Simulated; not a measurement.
# Charge state 0 of V_N-V_Al in AlN (F-43m), part 2 of 2

How does the lattice of AlN (F-43m) respond to V_N-V_Al at charge 0, and which states lie at the filling edge? The model is a cell of 54 host atoms with 1 N and 1 Al taken out.

Plane-wave PAW DFT, r2SCAN and PBEsol; relaxation and single points of a defect supercell.

So far: The structure; Geometry, r2SCAN.

**2. Geometry, r2SCAN (continued)**

Level of this step: plane-wave PAW DFT, r2SCAN; relaxation of all atoms of a defect supercell.

Relaxation path:

```tsv
step	energy less that of the first step (eV)	largest force component (eV/Å)
1	0.0000	2.0939
2	-1.5697	1.0765
3	-2.1906	0.2550
4	-2.2346	0.2850
5	-2.2635	0.1520
6	-2.2888	0.0713
7	-2.2753	0.2834
8	-2.2965	0.0469
9	-2.3176	0.1609
10	-2.0947	0.7268
11	-2.3227	0.2028
12	-2.3166	0.2464
13	-2.3339	0.0239
14	-2.3343	0.0149
```

Relaxation steps 7, 10, 12 were tried and not accepted.

The atoms that moved most (Å, from the sites as typed, ahead of the random displacement, the mean shift of all atoms taken out):

```tsv
atom	dx	dy	dz	length
Al27	-0.185	-0.184	-0.203	0.331
Al43	-0.177	0.198	0.176	0.319
Al31	0.200	-0.176	0.175	0.319
N28	0.088	0.088	0.115	0.169
N24	-0.094	0.084	-0.078	0.148
N12	0.083	-0.096	-0.076	0.148
Al25	-0.070	-0.069	0.001	0.098
Al7	-0.067	-0.018	0.059	0.091
```

The largest force component ends at 0.0149 eV/Å, within the tolerance of 0.02 eV/Å. The energy fell by 2.33 eV, counted from the randomly displaced start.

Neighbours of the ideal centre at the end:

```tsv
atom	distance (Å)
N12	2.510
N24	2.519
N28	2.535
Al31	2.668
Al43	2.677
Al27	2.680
Al11	3.206
Al23	3.211
Al17	3.211
Al33	3.220
Al39	3.221
N10	3.222
Al45	3.225
N22	3.227
N16	3.231
N38	3.240
```

**3. Single point**

The relaxed structure is kept and the sampling changed to a 2×2×2 shifted mesh. This run also reports how far each state near the gap is spread.

The sampling is now a 2×2×2 shifted mesh.

q0.point/input.yaml

```yaml
crystal:
  checkpoint: "../q0.relax.run"
  host: checkpoint
basis:
  ecutwfc: 500
  xc_grid: 2
hamiltonian:
  xc: r2scan
kpoints:
  mp_grid: { grid: [2, 2, 2], shift: [0.5, 0.5, 0.5] }
scf:
  occupations: { method: fermi_dirac, width: 0.01 }
  max_iter: 60
output:
  forces: true
  eigenvalues: true
  charged_corrections:
    epsilon: 4.64
    static_epsilon: 8.52
    defect_position: [0.375, 0.375, 0.541667]
  eigenstates: { localisation: true }
  populations: true
  band_densities: [{ bands: [v1, v1] }, { bands: [c1, c1] }]
  write_density: true
  write_potential: true
  volumetric_format: npy
checkpoint:
  read: "../q0.relax.run"
  write: "../q0.point.run"
  compress: false
  write_wavefunctions: false
  write_every: 100000
```

Launch:

```sh
$ dft run input.yaml --threads 4 --pin off --max-ram 7536MiB --backend cpu --events-out ev --progress --plain --runs-dir out
```

Numbers of over 12 decimals in the logs are rounded to 6 here.

Log:

```text
[...]
crystal.checkpoint: the structure is that of <dir>, a `relax` run, at its step 14: its result, under r2scan at a charge of 0 e; 52 atoms read, 0 with a starting moment; crystal.structure_sha256 for this input is
[...]
Crystal: 52 atoms, lattice volume = 563.217 Å³
Basis set: ecut = 500 eV, 14331 PW (Γ), exchange–correlation on 144×144×144 points (8 copies of the dense FFT grid, shifted against one another)
Bands: 156, of which v1, the nominal top of the filled ones, is band 104 counted from 1 (103 counted from 0)
Symmetry: 1 space group operations
[...]
k-points: 4 of 8 (time reversal used)
[...]
Stability of the state it starts from, as read at its close in the unpolarized treatment: not read negative (Ritz values of 1 − χ₀K, real part plus size of imaginary part, from 1.0 to 1.9, by its mixing steps under no symmetry)
[...]
SCF iter   8: F=-24131.221316 eV  HF=-24131.221316 eV  |F-HF|=6.73e-10  |Δ(HF+E_count)|=   1.19e-7  Δρ=2.32e-6  dr2=3.09e-8  dr2_τ=2.03e-9  ethr=4.81e-11  ⟨swp⟩=19.2  Hψ=5103  notcnv=0
SCF 1 converged in 8 iterations: F = -24131.221316 eV  dr2 = 3.09e-8
[...]
SCF converged after 8 iterations
Free energy (F): -24131.221316 eV
[...]
Internal energy: -24131.221316 eV  (E = F + TS)
E sigma→0 (E₀):  -24131.221316 eV
Fermi energy:    8.171199 eV
[...]
--- Forces (eV/Å), atoms counted from 1 ---
  atom   1  Al     0.03424038     0.03759196     0.01862508
  atom   2  N     -0.05299017    -0.05325052    -0.04355579
  [... 8 atoms left out ...]
  atom  11  Al    -0.04792814    -0.05070642     0.00025987
  atom  12  N     -0.13360889     0.03107323     0.03561921
  [... 4 atoms left out ...]
  atom  17  Al     0.06753868     0.00515251     0.14548797
  [... 5 atoms left out ...]
  atom  23  Al    -0.05294911    -0.04286804    -0.00637960
  atom  24  N      0.02043418    -0.14280346     0.04510429
  [... 2 atoms left out ...]
  atom  27  Al     0.05191554     0.05411413     0.06574924
  atom  28  N     -0.11091545    -0.11143662    -0.15054062
  [... 2 atoms left out ...]
  atom  31  Al     0.02626202     0.05866072     0.03365036
  [... 1 atom left out ...]
  atom  33  Al    -0.03112233     0.15602228     0.00395075
  [... 9 atoms left out ...]
  atom  43  Al     0.06415509     0.04175560     0.02579812
  [... 9 atoms left out ...]
  max |Σ_I F_I| component: 7.74e-2 eV/Å
--- Band table (eV) ---
[...]
[... further k-points left out ...]
--- Löwdin populations: 52 sites ---
  site symbol       q [e]
     0     Al      1.8721
     1      N      6.0550
  [... 8 atoms left out ...]
    10     Al      1.8726
    11      N      6.0816
  [... 4 atoms left out ...]
    16     Al      1.8720
  [... 5 atoms left out ...]
    22     Al      1.8724
    23      N      6.0819
  [... 2 atoms left out ...]
    26     Al      1.8489
    27      N      6.0743
  [... 2 atoms left out ...]
    30     Al      1.8476
  [... 1 atom left out ...]
    32     Al      1.8713
  [... 9 atoms left out ...]
    42     Al      1.8475
  [... 9 atoms left out ...]
  spilling = 0.008833 (of n_electrons = 208.000000)
--- Band densities, each state counted as filled ---
  window                                       electrons  max residual (eV)  cut levels
  bands: [v1, v1]                               2.000000             2.7e-9           0
  bands: [c1, c1]                               2.000000             5.0e-4           0
```

Run time: 46 s. Hardware: 4 threads of Arm Neoverse V1, shared host; peak memory 2.4 GiB.

Under r2SCAN at a 2×2×2 shifted mesh the largest force component on this structure is 0.17 eV/Å, so it isn't at rest in these settings.

States next to the filling edge at the first k-point, on the run's own zero (eigenstates.tsv). The participation number counts the atoms that a state is spread over, of 52; bands count from 0.

```tsv
spin	band	energy (eV)	occupation	participation	largest share on	share
both	98	6.130	2.00	14.1	N28	0.21
both	99	6.135	2.00	14.9	N12	0.15
both	100	6.307	2.00	9.8	N28	0.25
both	101	6.484	2.00	6.3	N12	0.24
both	102	7.659	2.00	4.2	N28	0.46
both	103	7.881	2.00	3.8	N12	0.36
both	104	8.444	0.00	9.1	Al31	0.18
both	105	10.996	0.00	34.7	Al27	0.06
both	106	11.216	0.00	33.8	Al31	0.07
both	107	11.253	0.00	26.5	Al27	0.11
both	108	11.568	0.00	30.5	Al27	0.12
```

Under r2SCAN at the first k-point of a 2×2×2 shifted mesh, the highest filled state is spread over 4 of 52 atoms, and the lowest empty one, 0.56 eV above it, is spread over 9 of 52 atoms.

Valence electrons by atom (Löwdin), nearest atoms first, with the excess over far atoms of the same element, which can also hold differences between inequivalent host sites (the log counts sites from 0):

```tsv
atom	distance from the centre (Å)	electrons	excess
N12	2.51	6.082	0.019
N24	2.52	6.082	0.019
N28	2.54	6.074	0.012
Al31	2.67	1.848	-0.021
Al43	2.68	1.848	-0.021
Al27	2.68	1.849	-0.020
Al11	3.21	1.873	0.004
Al23	3.21	1.872	0.004
```

Smooth density of the highest filled band in the ac plane at fractional y = 0.375, through the centre, with atoms of Al and N within 0.45 Å of it.

Ten steps, logarithmic in the rise over the least value, from '0' (0.00 Å⁻³) to '9' (0.42 Å⁻³), each cell a mean:
```
00000000000000000000000000
10110000002210000000000122
20221012212332000000000234
52453112443454201111210245
64786312467555311342431135
54898521368864421245453124
32698631247873221134244212
10366531024554110012112210
00134431002333100001000100
00012211000112100000000000
00000110000000000000000000
00000000000000000000000000
00000000000000000000000000
00000000000000000000000000
00000000000000000000000000
00000000000000000000000000
00000000000000000000000000
00000000000000000000000000
00000000001000000110000000
00000000000100000110000000
00000000000110000111000000
00000000012100000000221000
00000000001210000000221000
00000000000000000000010000
```
Columns run along a (9.3 Å), rows up along c (9.3 Å). Atoms in or near the plane, at fractional coordinates: Al at (0.01, 0.99), N at (0.08, 0.09), Al at (0.00, 0.33), N at (0.08, 0.42), Al at (0.00, 0.67), N at (0.06, 0.76), Al at (0.33, 0.99), N at (0.42, 0.09), Al at (0.32, 0.32), N at (0.43, 0.76), Al at (0.67, 0.00), N at (0.75, 0.09), Al at (0.71, 0.32), N at (0.75, 0.42) and more.

Smooth density of the lowest empty band in the ac plane at fractional y = 0.375, through the centre, with atoms of Al and N within 0.45 Å of it.

Ten steps, logarithmic in the rise over the least value, from '0' (0.00 Å⁻³) to '9' (0.12 Å⁻³), each cell a mean:
```
00000000013444210001244431
10000000012222210000122221
31000011113321100000000122
44211111223543100000000023
55343111345554310011110023
33565211246743310022221012
11465310135763110012211000
00244310013453100000100000
00122211111222210000000000
00011223333322110000000000
00101244555544210100111111
21321356677766531231232223
54453257788888763354454334
56465257899999986356465444
45445347999999997435444433
23213325899999998523422321
01001222579999998522320010
00000222246777777412221000
00000123443355554244321000
00000001367632221477521000
00000000137863001588510000
00110000235654211355453200
00000001246752111112676420
00000000135664100001466531
```
Columns run along a (9.3 Å), rows up along c (9.3 Å). Atoms in or near the plane, at fractional coordinates: Al at (0.01, 0.99), N at (0.08, 0.09), Al at (0.00, 0.33), N at (0.08, 0.42), Al at (0.00, 0.67), N at (0.06, 0.76), Al at (0.33, 0.99), N at (0.42, 0.09), Al at (0.32, 0.32), N at (0.43, 0.76), Al at (0.67, 0.00), N at (0.75, 0.09), Al at (0.71, 0.32), N at (0.75, 0.42) and more.

Electrostatic potential energy in the ac plane at fractional y = 0.375, through the centre, with atoms of Al and N within 0.45 Å of it. With pseudopotentials it is smooth inside the atoms' cores, unlike the true potential.

Values in eV, 13 rows by 16 columns, each cell a mean:
```
 -4  -4   8   6  -5  -3  -6   6   8  -2  -5  -7   1   9   4  -5
 -3  -1   9  11   8   0  -3   6  10   9   3  -2   3   9  10   6
-10 -23   5  14  14  11 -14 -19   5   6   6 -15 -22   3   6   6
 -5 -14   0  14  14  14   7 -12  -3  -6  -4  -5 -21  -8  -3  -5
 -4  -1  10  14  14  14  14  13   9  -4  -3  -6   3   8   1  -5
 -4   0   9  12  13  13  13  13  12   7  -1  -4   4   9   9   2
 -2 -15   4   9  10  10  11  11  10   9   8  -9 -10   7   8   8
 -3 -27 -20   1  -1   4   8   9   7   2  -1 -10 -30  -9  -2  -4
 -6  -2   1  -4  -8  -8   1   8   7  -3 -10  -7  -4   3  -4  -5
 -7  -4   7   4  -6  -8  -3   7   9   6  -4  -8  -6   5   5  -4
  0  -4   7   9   6   0  -7   4  10  10   7  -6  -4   7   9   8
 -4 -31 -14   5   3   3 -24 -25   3   2   3 -16 -30  -2   4   3
 -5  -6  -6  -1  -7  -5  -3  -8   0  -7  -5  -5  -7   0  -3  -7
```
Columns run along a (9.3 Å; values clipped at the 3rd and 97th percentile), rows up along c (9.3 Å). Atoms in or near the plane, at fractional coordinates: Al at (0.01, 0.99), N at (0.08, 0.09), Al at (0.00, 0.33), N at (0.08, 0.42), Al at (0.00, 0.67), N at (0.06, 0.76), Al at (0.33, 0.99), N at (0.42, 0.09), Al at (0.32, 0.32), N at (0.43, 0.76), Al at (0.67, 0.00), N at (0.75, 0.09), Al at (0.71, 0.32), N at (0.75, 0.42) and more.

**4. Single point, PBEsol**

PBEsol on the same structure is run to see how far the result rests on the functional, though not on the errors that semilocal functionals share.

q0.pbesol/input.yaml

```yaml
crystal:
  checkpoint: "../q0.relax.run"
  host: checkpoint
basis:
  ecutwfc: 420
  xc_grid: 2
hamiltonian:
  xc: pbesol
kpoints:
  mp_grid: { grid: [2, 2, 2], shift: [0.5, 0.5, 0.5] }
scf:
  occupations: { method: fermi_dirac, width: 0.01 }
  max_iter: 60
output:
  forces: true
  eigenvalues: true
  charged_corrections:
    epsilon: 4.64
    static_epsilon: 8.52
    defect_position: [0.375, 0.375, 0.541667]
checkpoint:
  write: "../q0.pbesol.run"
  compress: false
  write_wavefunctions: false
  write_every: 100000
```

Log:

```text
[...]
Crystal: 52 atoms, lattice volume = 563.217 Å³
Basis set: ecut = 420 eV, 10969 PW (Γ), exchange–correlation on 128×128×128 points (8 copies of the dense FFT grid, shifted against one another)
Bands: 156, of which v1, the nominal top of the filled ones, is band 104 counted from 1 (103 counted from 0)
Symmetry: 1 space group operations
[...]
k-points: 4 of 8 (time reversal used)
[...]
SCF iter   1: F=—  HF=-23546.137623 eV  |F-HF|=—  |Δ(HF+E_count)|=         —  Δρ=9.98e-3  dr2=7.43e-1  ethr=1.77e-3  ⟨swp⟩=6.0  Hψ=2865  notcnv=0  defer=105
[...]
SCF iter   3: F=—  HF=-23545.916096 eV  |F-HF|=—  |Δ(HF+E_count)|=   3.39e-2  Δρ=8.73e-4  dr2=8.41e-3  ethr=6.54e-5  ⟨swp⟩=2.2  Hψ=767  notcnv=0  defer=45
[...]
E sigma→0 (E₀):  -23545.914665 eV
Fermi energy:    8.090055 eV
[...]
--- Forces (eV/Å), atoms counted from 1 ---
  atom   1  Al     0.04571710     0.04454086    -0.00046043
  atom   2  N     -0.05914380    -0.06111484    -0.02374810
  [... 8 atoms left out ...]
  atom  11  Al    -0.12511326    -0.11687717    -0.04963521
  atom  12  N     -0.22846304     0.12691350     0.14352348
  [... 4 atoms left out ...]
  atom  17  Al     0.11666270    -0.07077332     0.21548432
  [... 5 atoms left out ...]
  atom  23  Al    -0.11569832    -0.12336688    -0.05630307
  atom  24  N      0.11731852    -0.23624266     0.15207767
  [... 2 atoms left out ...]
  atom  27  Al     0.14562014     0.14766154     0.19999076
  atom  28  N     -0.19661796    -0.19762841    -0.22188729
  [... 2 atoms left out ...]
  atom  31  Al    -0.11987507     0.15995351    -0.07010701
  [... 1 atom left out ...]
  atom  33  Al     0.02889463     0.03866897     0.08186854
  [... 9 atoms left out ...]
  atom  43  Al     0.16495428    -0.10524069    -0.07715253
  [... 9 atoms left out ...]
  max |Σ_I F_I| component: 3.70e-5 eV/Å
--- Band table (eV) ---
[...]
[... further k-points left out ...]
[key lines of the parts left out:]
SCF converged after 7 iterations
Free energy (F): -23545.914665 eV
```

It took 18 s on 4 threads; peak memory 1.8 GiB; 68 s of CPU time.

Under PBEsol at a 2×2×2 shifted mesh the largest force component on this structure is 0.24 eV/Å, so it isn't at rest in these settings. Filled and empty levels lie 0.34 eV apart.

From the caveats of place-levels on the r2SCAN run of this state at a 2×2×2 shifted mesh, each cut to its opening words:

- charge 0: the far atoms show a dipole or second moment of the defect's charge, for which the correction takes or leaves out 2.364 eV: further moments aren't read, and [...]
- charge 0: its displacements don't fall off away from the defect: farther atoms stand 0.024 Å off the host's places

**5. What came out**

| Property | Result |
| --- | --- |
| charge | 0 |
| total moment | none, the run has no spin polarisation |
| energy gained in the first finished relaxation of this state as set up | 2.33 eV, from the randomly displaced start |
| largest displacement from the ideal sites (r2SCAN) | 0.33 Å |
| atoms nearest to the centre (r2SCAN) | N 2.51, N 2.52, N 2.54, Al 2.67, Al 2.68, Al 2.68 Å |
| highest filled state at the first k-point | spread over 4 of 52 atoms |
| lowest empty state at the first k-point | 0.56 eV above it, spread over 9 of 52 atoms |

**Reading.** At charge 0 the cell relaxes by 2.33 eV from its start (a figure that depends in part on that start) in its first finished relaxation; after the last one (r2SCAN) atoms stand up to 0.33 Å from the ideal sites; at the first k-point the highest filled state is spread over 4 of 52 atoms and the lowest empty one lies 0.56 eV above it. place-levels (r2SCAN) holds charge 0 at 0 μB (lowest) and 2 μB (0.00 eV over the lowest), and puts (+1/0) at 1.40 eV and (0/−1) at 1.87 eV above the valence top, with a gap of 3.93 eV. The energy fell by 2.334 eV from the randomly displaced start; against the sites as typed, Al27 ends farthest off, by 0.33 Å, once the mean shift is taken out. Under r2SCAN at a 2×2×2 shifted mesh the largest force component on this structure is 0.17 eV/Å, so it isn't at rest in these settings. Limits: r2SCAN makes the gap too small and tends to spread out bound carriers; force components of up to 0.17 eV/Å remain in a run at the final settings.

[Logs are printed without paths, hosts, clocks, repeated set-up lines and the standing remarks that a program may print on its own settings, such as how far it seeks lower states.]

[Hosts, paths, dates, database ids (printed as entryN), source tags and the programs' standing remarks are cut or masked in the printed files.]

[A defect's name tells the site on which it was built; relaxed atoms can leave that site.]

[For some hosts the program warned that the k-mesh of the response run may be too coarse for force constants and the static dielectric constant; such warnings are not shown here.]
